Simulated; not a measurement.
## TiO2 (P4_2/mnm), small polaron or free hole

Aim: find out whether an added hole stays on one O atom in TiO2 (P4_2/mnm) by distorting the lattice there, how its energy compares with the band edge, and how the answer depends on the level of theory. The model is a cell of 96 host atoms.

Calculated with an electronic-structure code; plane-wave PAW DFT, PBE0 form with 0.127 exact exchange; relaxation of all atoms of a supercell at fixed charge in a uniform background; PAW set soft_1.

## Step 1: Starting point

The cell holds 96 atoms: 32 Ti and 64 O. Its edges and angles: a = 10.904 Å, b = 10.904 Å, c = 12.987 Å, α = 53.4°, β = 53.4°, γ = 73.1°. It derives from TiO2 (space group P4_2/mnm). Nearest the centre at fractional (0.273, 0.470, 0.629): O22 at 0.00 Å, Ti14 at 2.05 Å, Ti39 at 2.17 Å, Ti85 at 2.25 Å, O24 at 2.56 Å, O30 at 2.77 Å, O41 at 2.77 Å, O44 at 2.77 Å. The cell carries charge +1.

Screening for the image-charge correction: ε∞ = (7.40, 7.40, 8.84), ε0 = (421.60, 421.60, 1178.53), computed on the host (DFPT, PBEsol).

The cell's shortest repeat is 10.9 Å. The defect is built on the structure that the defect-free cell relaxes to from random displacements, which lies below the symmetric one at these k-points.

The centre named in tables marks the trial (one O atom), and distances without another origin count from it. The distances above are those of the displaced start.

## Step 2: Relaxation with the hole, PBE0 (α = 0.127)

Semilocal functionals spread an added carrier through self-interaction, so the relaxation is made with exact exchange mixed in. Its share α is set to 1/ε∞ of the host. A carrier doesn't trap itself from the perfect lattice, where equivalent sites compete, so the atoms around the trial site start displaced and the spin starts there. The total moment is locked to that of one carrier.

File qp1_M1_trap.hrelax/input.yaml:

```yaml
crystal:
  lattice:
    - [0.0, 9.18332862, 5.87840906]
    - [9.18332862, 0.0, 5.87840906]
    - [9.18332862, 9.18332862, 0.0]
  atoms:
    - { symbol: Ti, position: [0.007376, 0.007364, -0.007396] }
    - { symbol: Ti, position: [0.257386, 0.257413, 0.242576] }
    - { symbol: Ti, position: [0.132429, 0.132373, 0.117562] }
    - { symbol: Ti, position: [0.382375, 0.382321, 0.367596] }
[... 6 atom lines left out ...]
    - { symbol: O, position: [0.219677, 0.022964, 0.378665] }
[... 2 atom lines left out ...]
    - { symbol: Ti, position: [0.254647, 0.234451, 0.755426] }
    - { symbol: Ti, position: [0.132356, 0.132348, 0.617668] }
    - { symbol: Ti, position: [0.382371, 0.382443, 0.867594] }
[... 1 atom line left out ...]
    - { symbol: O, position: [0.246325, 0.246271, 0.905292] }
[... 1 atom line left out ...]
    - { symbol: O, position: [0.246311, 0.24628, 0.602078] }
    - { symbol: O, position: [0.022932, 0.219678, 0.878713] }
    - { symbol: O, position: [0.272979, 0.469682, 0.628667], spin: 1.0 }
    - { symbol: O, position: [0.219684, 0.022944, 0.878685] }
    - { symbol: O, position: [0.469724, 0.272941, 0.628638] }
    - { symbol: Ti, position: [0.007355, 0.507393, -0.007323] }
    - { symbol: Ti, position: [0.257434, 0.757333, 0.242632] }
[... 1 atom line left out ...]
    - { symbol: Ti, position: [0.382342, 0.882454, 0.367653] }
[... 1 atom line left out ...]
    - { symbol: O, position: [0.246304, 0.74627, 0.405331] }
[... 2 atom lines left out ...]
    - { symbol: O, position: [0.022914, 0.719659, 0.3787] }
[... 1 atom line left out ...]
    - { symbol: O, position: [0.219701, 0.522934, 0.378685] }
    - { symbol: O, position: [0.469696, 0.772905, 0.128711] }
    - { symbol: Ti, position: [0.007392, 0.507377, 0.492651] }
    - { symbol: Ti, position: [0.257391, 0.757405, 0.742644] }
    - { symbol: Ti, position: [0.117083, 0.647727, 0.617609] }
[... 1 atom line left out ...]
    - { symbol: O, position: [-0.003659, 0.496259, 0.655307] }
[... 1 atom line left out ...]
    - { symbol: O, position: [-0.003707, 0.496337, 0.852054] }
    - { symbol: O, position: [0.246334, 0.746333, 0.602032] }
    - { symbol: O, position: [0.022904, 0.719708, 0.878695] }
[... 1 atom line left out ...]
    - { symbol: O, position: [0.219662, 0.522956, 0.878652] }
    - { symbol: O, position: [0.469656, 0.772914, 0.628734] }
[... 8 atom lines left out ...]
    - { symbol: O, position: [0.522913, 0.219652, 0.378726] }
[... 2 atom lines left out ...]
    - { symbol: O, position: [0.969675, 0.272922, 0.128688] }
[... 2 atom lines left out ...]
    - { symbol: Ti, position: [0.632451, 0.13238, 0.617525] }
    - { symbol: Ti, position: [0.882467, 0.382339, 0.867627] }
[... 4 atom lines left out ...]
    - { symbol: O, position: [0.522905, 0.219678, 0.878705] }
[... 2 atom lines left out ...]
    - { symbol: O, position: [0.969661, 0.272911, 0.628665] }
[... 1 atom line left out ...]
    - { symbol: Ti, position: [0.757383, 0.75737, 0.24269] }
    - { symbol: Ti, position: [0.632362, 0.632347, 0.117763] }
[... 3 atom lines left out ...]
    - { symbol: O, position: [0.496314, 0.496309, 0.352039] }
[... 1 atom line left out ...]
    - { symbol: O, position: [0.522908, 0.71972, 0.378701] }
[... 1 atom line left out ...]
    - { symbol: O, position: [0.719663, 0.522946, 0.378673] }
[... 1 atom line left out ...]
    - { symbol: Ti, position: [0.530154, 0.510263, 0.479798] }
[... 1 atom line left out ...]
    - { symbol: Ti, position: [0.632391, 0.632399, 0.617657] }
[... 1 atom line left out ...]
    - { symbol: O, position: [0.496269, 0.496308, 0.655318] }
[... 5 atom lines left out ...]
    - { symbol: O, position: [0.719704, 0.522931, 0.878677] }
    - { symbol: O, position: [0.969729, 0.77293, 0.628673] }
  host:
    repeats: [1, 1, 1]
    atoms:
      - { symbol: Ti, position: [0.007376, 0.007364, -0.007396] }
      - { symbol: Ti, position: [0.257386, 0.257413, 0.242576] }
      # ... 94 more atoms of the perfect host
total_charge: 1
basis:
  ecutwfc: 420
  xc_grid: 2
hamiltonian:
  xc: { preset: pbe0, exx: 0.127 }
  pseudopotentials: { kind: paw, paw: { folder: soft_1 } }
kpoints:
  mp_grid: { grid: [1, 1, 1] }
magnetization:
  spin_polarized: true
  initial_magnetization: 1
  spin_locking: { lock_magnetization: hard }
scf:
  occupations: { method: fixed }
  max_iter: 100
output:
  forces: true
  charged_corrections:
    epsilon: [7.4, 7.4, 8.84]
    static_epsilon: [421.6, 421.6, 1178.53]
    defect_position: [0.272707, 0.469954, 0.628667]
relax:
  f_tol: 0.03
  max_steps: 45
  random_displacement: { amplitude: 0.02, seed: 6888 }
checkpoint:
  write: "../qp1_M1_trap.hrelax.run"
  compress: false
  write_wavefunctions: true
  write_every: 100000
```

Command:

```bash
$ dft run input.yaml --threads 32 --pin off --max-ram 131891MiB --backend cuda --events-out ev --progress --plain --runs-dir out
```

Numbers of over 12 decimals in the logs are rounded to 6 here.

What it wrote:

```text
[... repeated set-up lines and file paths are left out, and long positions are rounded to six places ...]
Engine: dft, aarch64-unknown-linux-gnu
Pseudopotentials: kind: paw
Pseudopotential: Ti, paw, valence charge 12, recommended cutoff 420 eV (normal), soft_1/Ti.paw
Pseudopotential: O, paw, valence charge 6, recommended cutoff 420 eV (normal), soft_1/O.paw
Functional definition: unnamed
  parameter a_1 = 0.127
  exchange = (1 - a_1)*pbe_x + a_1*exact_x
  correlation = pbe_c
davidson cushion auto → on  (no smearing: the cushion is to keep the highest requested band from converging to the state above it; pin scf.eigensolver.cushion to override)
[...]
Crystal: 96 atoms, lattice volume = 991.494 Å³
Basis set: ecut = 420 eV, 19359 PW (Γ), exchange–correlation on 150×150×180 points (8 copies of the dense FFT grid, shifted against one another)
Bands: 480, of which v1, the nominal top of the filled ones, is band 384 counted from 1 (383 counted from 0)
Symmetry: 1 space group operations
k-points: 1
Non-local potential: Ti, projectors of the file, l = 0: 3, l = 1: 2, l = 2: 3, l = 3: 1
Non-local potential: O, projectors of the file, l = 0: 2, l = 1: 2, l = 2: 1
PAW form: soft (Blöchl's): semilocal exchange-correlation on the pseudo side does not see the compensation charge
PAW frozen core: Ti, regenerated for the run's functional, and the local potential with it (the file was generated under x = pbe(κ = 0.804, μ = 0.219515), c = pbe(β = 0.066725))
PAW frozen core: O, regenerated for the run's functional, and the local potential with it (the file was generated under x = pbe(κ = 0.804, μ = 0.219515), c = pbe(β = 0.066725))
PAW one-centre angular grid: Ti, 590 points (default); XC on 64 Gauss nodes
PAW one-centre angular grid: O, 110 points (default); XC on 64 Gauss nodes
Initial density: superposition of atomic densities (chi_scale 0.1, normalization cell, long waves kept (reshape's long-wave potential 0.08 eV rms))
Starting moments: Σ|m| = 1 μB on 1 of 96 sites
Initial wavefunctions: pseudopotential atomic-orbital guess
[...]
Functional: x = pbe(κ = 0.804, μ = 0.219515), c = pbe(β = 0.066725), warm-up for x = 0.873 pbe(κ = 0.804, μ = 0.219515) + 0.127 exact, c = pbe(β = 0.066725)
iter 1 solved again at ethr=6.25e-3 eV; its pass at ethr=1.00e-1 eV (dr2=4.79e1 eV) is discarded
SCF iter   1: F=—  HF=-116448.112493 eV  |Δ(HF+E_count)|=         —  Δρ=3.60e-2 (↑3.47e-2 ↓3.60e-2)  dr2=4.81e1  dr2_m=2.51e-1  M=1.000 μB ∫|m|=1.206 μB  Hψ=4986
preconditioner: auto → none  [insulator: Δε(μ)=0.826 eV  Ē_g=9.799 eV  n_scr=296 (ndim 8)  ℏωp=26.7 eV  f_vac=0.000]
SCF iter   2: F=—  HF=-116442.776515 eV  |Δ(HF+E_count)|=    5.34e0  Δρ=2.91e-2 (↑2.03e-2 ↓2.91e-2)  dr2=2.28e1  dr2_m=6.50e-1  M=1.000 μB ∫|m|=1.184 μB  Hψ=2152
[...]
SCF iter  18: F=-116442.192100 eV  HF=-116442.192100 eV  |Δ(HF+E_count)|=   2.57e-8  Δρ=3.23e-6 (↑2.84e-6 ↓3.23e-6)  dr2=3.95e-8  dr2_m=6.31e-8  M=1.000 μB ∫|m|=1.241 μB sched 5.06e-12)  Hψ=4397
SCF 1 converged in 18 iterations: F = -116442.192100 eV  dr2 = 3.95e-8
  greatest PAW one-centre occupation: 0.999 electrons in one spin orbital (limit 2), on the Ti atom at site 13 (counted from 0), in its partial waves of l = 0
[...]
Starting moments: Σ|m| = 1 μB on 1 of 96 sites; this step starts from the density that it was given
[...]
Exchange kernel: α = 0.1270, full range, Wigner–Seitz truncation, v(0) = 3447.0142 eV·Å³, q-mesh 1×1×1, nearest image of the exchange supercell L = 10.90 Å, pair-density grid 45×45×48, without the augmentation charges, whose exchange is taken in its separable [...]
Frozen-core exchange: fock
[...]
eigensolver tolerance schedule calibrated: the retry pair's looser diagonalisation under-reported the residual by θ = 0.43 (0.19/decade); [...]
[...]
SCF 2 stopped early in 9 iterations: F = -116435.593223 eV  dr2 = 2.65e-5
[...]
hybrid outer 1: dexx = +2.328e-1 eV, tail = 1.58e-4 eV
[...]
hybrid outer 2: dexx = +2.798e-6 eV, tail = 1.85e-7 eV, Δε = 2.50e-3 eV (about 1.00e-4 eV left of the loop's levels), ΔF = 4.97e-3 eV/Å (tail 8.07e-4)
[...]
hybrid outer 1: dexx = +2.869e0 eV, tail = 2.77e-3 eV
[...]
hybrid outer 2: dexx = +6.606e-5 eV, tail = 1.74e-5 eV, Δε = 1.76e-2 eV (about 1.74e-3 eV left of the loop's levels), ΔF = 2.09e-1 eV/Å (tail 4.51e-2)
[...]
hybrid outer 1: dexx = +1.086e1 eV, tail = 4.60e-3 eV
[...]
hybrid outer 2: dexx = +1.205e-4 eV, tail = 3.96e-6 eV, Δε = 8.25e-3 eV (about 2.49e-4 eV left of the loop's levels), ΔF = 2.23e-1 eV/Å (tail 2.70e-2)
[...]
hybrid outer 1: dexx = +3.402e0 eV, tail = 1.54e-3 eV
[...]
hybrid outer 2: dexx = +4.553e-5 eV, tail = 4.12e-7 eV, Δε = 1.97e-3 eV (about 3.32e-5 eV left of the loop's levels), ΔF = 1.58e-1 eV/Å (tail 1.12e-2)
[...]
SCF 10 converged in 2 iterations: F = -116437.121349 eV  dr2 = 4.23e-8
[...]
SCF 11 converged in 4 iterations: F = -116437.121349 eV  dr2 = 3.07e-8
[...]
relax step   5: F+E_penalty+E_count = -116437.12134861 eV  Δ(F+E_penalty+E_count) = -1.023e-7 eV  max|allowed force component| = 4.005e-2 eV/Å  Δτ_max = 0.0000 Å  (6 SCF iters, accepted)
[...]
SCF iter   4: F=—  HF=-116437.125836 eV  |Δ(HF+E_count)|=   1.44e-7  Δρ=2.16e-6 (↑1.93e-6 ↓2.16e-6)  dr2=2.51e-7  dr2_m=4.45e-9  M=1.000 μB ∫|m|=1.535 μB  Hψ=2485
SCF iter   5: F=-116437.125836 eV  HF=-116437.125836 eV  |Δ(HF+E_count)|=   5.06e-8  Δρ=1.03e-6 (↑1.03e-6 ↓1.03e-6)  dr2=2.46e-8  dr2_m=2.17e-9  M=1.000 μB ∫|m|=1.535 μB  Hψ=2200
SCF 13 converged in 5 iterations: F = -116437.125836 eV  dr2 = 2.46e-8
[...]
hybrid outer 2: dexx = +3.920e-6 eV, tail = 6.86e-8 eV, Δε = 1.31e-4 eV (about 3.17e-6 eV left of the loop's levels), ΔF = 3.02e-2 eV/Å (tail 3.46e-3)
the filled states extend beyond the cell (their overlap across the Brillouin zone is 0.000, against 0 in a metal and nearly 1 for localised states). With one k-point a hybrid's gap, moments and forces can then be wrong. [...]
[...]
relax step   6: F+E_penalty+E_count = -116437.12583636 eV  Δ(F+E_penalty+E_count) = -4.488e-3 eV  max|allowed force component| = 7.700e-3 eV/Å  Δτ_max = 0.0158 Å  (12 SCF iters, accepted)
hybrid SCF converged: 2 outer / 12 inner (+0 warm-up), last move |dexx| = 3.92e-6 eV, tail = 6.86e-8 eV
Magnetization: 1.0000 μB (384.0000 up, 383.0000 down)
Absolute magnetization: 1.5349 μB (∫|ρ↑−ρ↓|, with the PAW one-centre terms)
Spin contamination: 0.0023 ħ² per cell (⟨S²⟩ above its minimum at these occupations)
Per-site moments (μB) at R_I (Å): [(-0.00419346, 0.767681), (-0.00418385, 0.767282), (-0.00419732, 0.767269), [... 6 left out ...]
Free energy (F): -116437.125836 eV
Harris-Foulkes:  -116437.125836 eV  (|F-HF|=1.79e-8)
Internal energy: -116437.125836 eV  (E = F + TS)
E sigma→0 (E₀):  -116437.125836 eV
Fermi energy:    8.376944 (↑ 8.376944, ↓ 7.896963) eV
--- Per-component energies (eV) ---
  E_band       = -7343.263942
  E_kinetic    = 19754.076497
  E_local      = -50898.737388  (includes V_loc(G=0)·N_el)
  E_nonlocal   = 5089.106746
  E_hartree    = 19216.819196
  E_xc         = -7372.330563
  E_vxc        = -9329.393830  (∫ρ·V_xc dr)
  E_exx        = -1436.609592  (= α·E_x^exact, valence–valence)
  E_paw        = -43188.407536  (= ΣΔE_a)
  E_vpaw       = -7518.782061  (= ΣTr[D̂ρ^β])
  E_aug_tail   = 0.045549  (compensation charges beyond the density's cutoff)
  E_ewald      = -57597.499296
  E_core_change = -3.589450  (= ΣΔE_core)
  E_smearing   = -0.000000  (= −TS)
  E_closure    = 0.000002  (closes the sum)
  E_deformation_potential = 18.952576  (in the stress; not in F)
  Σ components = -116437.125836   (vs F -116437.125836, Δ=1.46e-11)
--- Forces (eV/Å), atoms counted from 1 ---
  atom   1  Ti     0.00000469     0.00225156     0.00159979
  atom   2  Ti    -0.00647954    -0.00071863    -0.00444193
  [... 4 atoms left out ...]
  [... 90 more lines of this table ...]
  max |Σ_I F_I| component: 5.67e-4 eV/Å
--- Charged-cell corrections in eV (Makov–Payne, q = +1.000 e, ε = [421.600, 421.600, 1178.530]) ---
  F (periodic)     = -116437.125836  (uncorrected; the corrections below are reported, never added to it)
  E_corr1          = +0.003371  (monopole, q²α_M/2ε̄L, of the cell on which ε is isotropic)
  F Makov-Payne    = -116437.122465  (F + E_corr1; no measured alignment; for a localised charge, not one spread in a band: unchecked)
  no potential alignment in this run, which stands beside a crystal: run the host's input off dft write-host-input, and read the two finished runs by dft place-levels (neither reads a slab, a wire or a sheet, whose cell leaves a vacuum)
--- Band table (eV) ---
  k-point 0 ↑: bands = ["-50.5292", "-50.5205", "-50.5204", "-50.5203", "-50.5203", "-50.5197", "-50.5194", "-50.5112", "-50.5017", [... rest cut ...]
  k-point 0 ↓: bands = ["-50.5360", "-50.5273", "-50.5271", "-50.5271", "-50.5270", "-50.5264", "-50.5262", "-50.5179", "-50.5084", [... rest cut ...]
  guard bands above this table: 44 of the run's 480 bands. The solve was not asked for them (output.publish_guard_bands: true or output.eigenvalues: true publishes all)
--- Relaxed structure (6 steps of the walk, 6 accepted, 0 SCFs on fresh bases) ---
  F+E_penalty+E_count = -116437.12583636 eV   max|allowed force component| = 7.700e-3 eV/Å
  atoms:
    - { symbol: Ti, position: [0.006443, 0.006409, -0.006265] }
    - { symbol: Ti, position: [0.256395, 0.256543, 0.243475] }
    [... 4 atoms left out ...]
  [... 90 more lines of this table ...]
```

Run time: 34 s. Hardware: 1 × NVIDIA GB200 with 32 threads of Arm Neoverse V2, shared host; peak memory 2.4 GiB.

The steps of the relaxation:

```
step  energy less that of the first step (eV)  largest force component (eV/Å)
   1                                   0.0000                          5.8562
   2                                  -0.9516                          2.2078
   3                                  -1.4195                          0.4353
   4                                  -1.5299                          0.0405
   5                                  -1.5299                          0.0401
   6                                  -1.5344                          0.0077
```

The atoms that moved most (Å, from the sites as typed, ahead of the random displacement):

| atom | dx | dy | dz | length |
| --- | --- | --- | --- | --- |
| Ti85 | 0.089 | -0.092 | -0.162 | 0.206 |
| Ti39 | -0.142 | 0.144 | -0.012 | 0.203 |
| Ti14 | 0.090 | -0.091 | 0.139 | 0.189 |
| Ti49 | -0.005 | -0.001 | -0.012 | 0.013 |
| Ti40 | -0.002 | -0.001 | -0.013 | 0.013 |
| Ti51 | -0.001 | -0.003 | -0.012 | 0.013 |
| Ti13 | 0.000 | 0.005 | -0.012 | 0.013 |
| Ti64 | 0.000 | 0.000 | -0.012 | 0.012 |

The moves above count from the input, in which the atoms at the trial site were already displaced.

Neighbours of the ideal centre at the end:

| atom | distance (Å) |
| --- | --- |
| O22 | 0.009 |
| Ti14 | 1.865 |
| Ti39 | 1.965 |
| Ti85 | 2.042 |
| O24 | 2.558 |
| O43 | 2.762 |
| O41 | 2.762 |
| O30 | 2.767 |
| O44 | 2.768 |
| O18 | 2.770 |
| O20 | 2.771 |
| O89 | 2.776 |
| O79 | 2.777 |

The sizes of the moments in the atoms' spheres add to about 1.2 μB, shared by more than 30 atoms in effect: the carrier has spread out.

## Step 3: The states that it is compared with

Its energy has a meaning only beside the cell without the carrier and the carrier left in the undistorted cell, under the same functional.

Times on 1 × NVIDIA GB200 with 32 threads of Arm Neoverse V2, shared host:

| charge | start | kind | largest moment on one atom (μB) | time |
| --- | --- | --- | --- | --- |
| 0 | ideal sites | relaxation | - | 12 s |
| +1 | the relaxed neutral cell | single point | 0.02 | 13 s |

(Continued in part 2 of 2.)

[Logs are printed without paths, hosts, clocks, repeated set-up lines and the standing remarks that a program may print on its own settings, such as how far it seeks lower states.]

[Hosts, paths, dates, database ids (printed as entryN), source tags and the programs' standing remarks are cut or masked in the printed files.]

[For some hosts the program warned that the k-mesh of the response run may be too coarse for force constants and the static dielectric constant; such warnings are not shown here.]
